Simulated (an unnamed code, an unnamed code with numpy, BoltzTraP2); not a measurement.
# Strain and the band edges of Be2C, part 2 of 2

Wanted: volume and shear deformation potentials of Be2C, with elastic constants from the same runs.

unnamed code; DFT LDA, scalar-relativistic, plane waves, PAW.

So far. Step 7 (Strained cell: along z, -0.5 %): The run ends at a pressure of -7.72 GPa.

The database entry behind the starting cell differs from later determinations by our own check (0.1 to 0.3 % short, probably kX units), so it need not match the best structure at ambient conditions.

## Step 8: Strained cell: shear along [111], +0.5 % (continued)

From the run's Fermi level; bands 1 to 4 are filled. Levels at the listed points:

```csv
k1,k2,k3,band 2 (eV),band 3 (eV),band 4 (eV),band 5 (eV),band 6 (eV),band 7 (eV)
0,0.5,0.5,-7.294,-5.412,-5.263,0.5832,5.212,12.43
0.5,0,0.5,-7.294,-5.412,-5.263,0.5832,5.212,12.43
0.5,0.5,0,-7.294,-5.412,-5.263,0.5832,5.212,12.43
0,0,0,-0.6292,-0.5832,-0.5832,3.199,3.536,3.536
```

## Step 9: Strained cell: shear along [111], -0.5 %

The same strain reversed: the difference of the two runs gives the linear term.

The cell differs from the one that the last finished run ended in (a 3.077 → 3.047 Å, b 3.077 → 3.047 Å, c 3.077 → 3.047 Å, α 59.3 → 60.7°, β 59.3 → 60.7°, γ 59.3 → 60.7°).

The input, input.yaml:

```yaml
crystal:
  lattice:
    - [-0.02165, 2.154175, 2.154175]
    - [2.154175, -0.02165, 2.154175]
    - [2.154175, 2.154175, -0.02165]
  atoms:
    - { symbol: Be, position: [0.25, 0.25, 0.25] }
    - { symbol: Be, position: [0.75, 0.75, 0.75] }
    - { symbol: C, position: [0.0, 0.0, 0.0] }
kpoints:
  mp_grid: { grid: [8, 8, 8] }
hamiltonian:
  xc: lda
scf:
  occupations: { method: gaussian, width: 0.01 }
  n_extra_bands: 8
output:
  forces: true
  stress: true
  eigenvalues: true
  eigenstates:
    kpoints: [[0.0, 0.5, 0.5], [0.5, 0.0, 0.5], [0.5, 0.5, 0.0], [0.0, 0.0, 0.0]]
  write_potential: true
  volumetric_format: npy
relax:
  adjacent_minimum: "off"
  f_tol: 0.002
  max_steps: 30
```

On the command line:

```
dft run input.yaml --threads 2 --pin off --max-ram 5120MiB --backend cpu --events-out ev --progress --plain --runs-dir out
```

Numbers of over 12 decimals in the logs are rounded to 6 here.

The program printed:

```text
[...]
Crystal: 3 atoms, lattice volume = 20.294 Å³
Basis set: ecut = 420 eV, 399 PW (Γ)
Bands: 12, of which v1, the nominal top of the filled ones, is band 4 counted from 1 (3 counted from 0)
Symmetry: 12 space group operations
[...]
k-points: 65 of 512
[...]
k-point 64: bands = [-2.5613, 0.7097, 7.4231, 7.4231, 14.1696, 14.1696, 16.2882, 19.0095, ... 4 higher]
--- Relaxed structure (3 steps of the walk, 3 accepted, 0 SCFs on fresh bases) ---
  F+E_penalty+E_count = -420.32883476 eV   max|allowed force component| = 2.714e-5 eV/Å
  atoms:
    - { symbol: Be, position: [0.249715, 0.249715, 0.249715] }
    - { symbol: Be, position: [0.750285, 0.750285, 0.750285] }
    - { symbol: C, position: [0.0, 0, 0] }
[key lines of the parts left out:]
SCF converged after 4 iterations
Free energy (F): -420.328835 eV
Fermi energy:    9.961679 eV
P = ⅓ Tr σ = -8.5798 GPa (-85.798 kbar)
```

It took 1.7 s on 2 threads of Arm Neoverse V2, shared host; peak memory 0.27 GiB; 3.1 s of CPU time.

From the run's Fermi level; bands 1 to 4 are filled. Levels at the listed points:

```csv
k1,k2,k3,band 2 (eV),band 3 (eV),band 4 (eV),band 5 (eV),band 6 (eV),band 7 (eV)
0,0.5,0.5,-7.301,-5.423,-5.266,0.5759,5.205,12.45
0.5,0,0.5,-7.301,-5.423,-5.266,0.5759,5.205,12.45
0.5,0.5,0,-7.301,-5.423,-5.266,0.5759,5.205,12.45
0,0,0,-0.6203,-0.6203,-0.5758,3.321,3.321,3.603
```

## Step 10: Deformation potentials

Levels of different cells share no zero. Differences between bands need none; single edges are taken against the potential at the nuclei.

This step: DFT LDA, scalar-relativistic, plane waves, PAW (unnamed code with numpy post-processing).

Numbers from this step:

```yaml
bulk_modulus: 185.8 GPa
conduction_volume_potential: 1.775 eV, from the electrostatic potential at the nuclei
valence_volume_potential: 2.273 eV, from the electrostatic potential at the nuclei
c11: 554.1 GPa
c12: 1.5 GPa
c44: 196.4 GPa
shear_deformation_potential_b: -2.868 eV (Bir-Pikus, valence band at Γ)
shear_deformation_potential_d: -1.742 eV (Bir-Pikus, valence band at Γ)
u_of_the_x_valleys: 13.84 eV, Herring-Vogt Xi_u of that conduction valley
effective_acoustic_potentials: 8.66, 5.11 eV, electrons and holes, as the scattering model takes them: the volume part, with a shear part where a uniaxial potential or b and d were obtained; below cubic symmetry the r.m.s. over the strain directions that were run, each counted once
volume_deformation_potential_of_the_gap: -0.497 eV, dE_gap/dlnV
pressure_coefficient_of_the_gap: 2.7 meV/GPa
```

Central differences at +-0.005; hydro per unit volume strain; trig: xy = yz = xz; mean over a degenerate set; potential at the nuclei: smooth potential under a Gaussian of 0.2 Å, mean over atoms; neither reference gives absolute potentials. Deformation, by row:

```csv
strain,band,point,kx (Å⁻¹),ky (Å⁻¹),kz (Å⁻¹),"dE/d(strain), from the electrostatic potential at the nuclei (eV)",the same from the deepest semicore band (eV),lowest branch less the mean (eV),highest branch less the mean (eV)
hydro,conduction,X,-1.451,0,0,1.775,-,-,-
hydro,valence,Γ,0,0,0,2.273,-,0,0
zz,conduction,X,-1.451,0,0,-2.832,-,-,-
zz,conduction,X,0,0,-1.451,11,-,-,-
zz,valence,Γ,0,0,0,2.275,-,-5.737,2.868
trig,conduction,X,-1.451,0,0,0.017,-,-,-
trig,valence,Γ,0,0,0,-0.013,-,-6.034,3.017
```

One per cent more volume, by uniform scaling, moves the gap of 1.18 eV by -5 meV.

## Step 11: Summary of results

```json
{"bulk modulus": "185.8 GPa", "conduction volume potential": "1.775 eV, from the electrostatic potential at the nuclei", "valence volume potential": "2.273 eV, from the electrostatic potential at the nuclei", "C11": "554.1 GPa", "C12": "1.5 GPa", "C44": "196.4 GPa", "shear deformation potential b": "-2.868 eV (Bir-Pikus, valence band at Γ)", "shear deformation potential d": "-1.742 eV (Bir-Pikus, valence band at Γ)", "Ξu of the X valleys": "13.84 eV, Herring-Vogt Xi_u of that conduction valley", "effective acoustic potentials": "8.66, 5.11 eV, electrons and holes, as the scattering model takes them: the volume part, with a shear part where a uniaxial potential or b and d were obtained; below cubic symmetry the r.m.s. over the strain directions that were run, each counted once", "volume deformation potential of the gap": "-0.497 eV, dE_gap/dlnV", "pressure coefficient of the gap": "2.7 meV/GPa"}
```

What this shows: The gap changes by -0.50 eV per unit of uniform volume strain, and by 3 meV per GPa of hydrostatic pressure. Uniform shrinking of the cell opens the gap. A stretch along a cube axis splits the equivalent conduction valleys, which repopulates them and changes the conductivity mass. Differences between bands need no reference. Shifts of a single edge depend on the reference, and the one used here is not absolute. The cell is held at the given size, where this functional leaves a pressure of -8.7 GPa; gaps, masses and elastic constants belong to that cell. Without spin–orbit coupling the valence top is threefold; the coupling would split off one band and change the heavy-hole masses.

[Launcher and loader lines and one remark on files are left out of these logs.]

[Logs are printed without paths, hosts, clocks, repeated set-up lines and the standing remarks that a program may print on its own settings, such as how far it seeks lower states.]

[Hosts, paths, dates, database ids (printed as entryN), source tags and the programs' standing remarks are cut or masked in the printed files.]
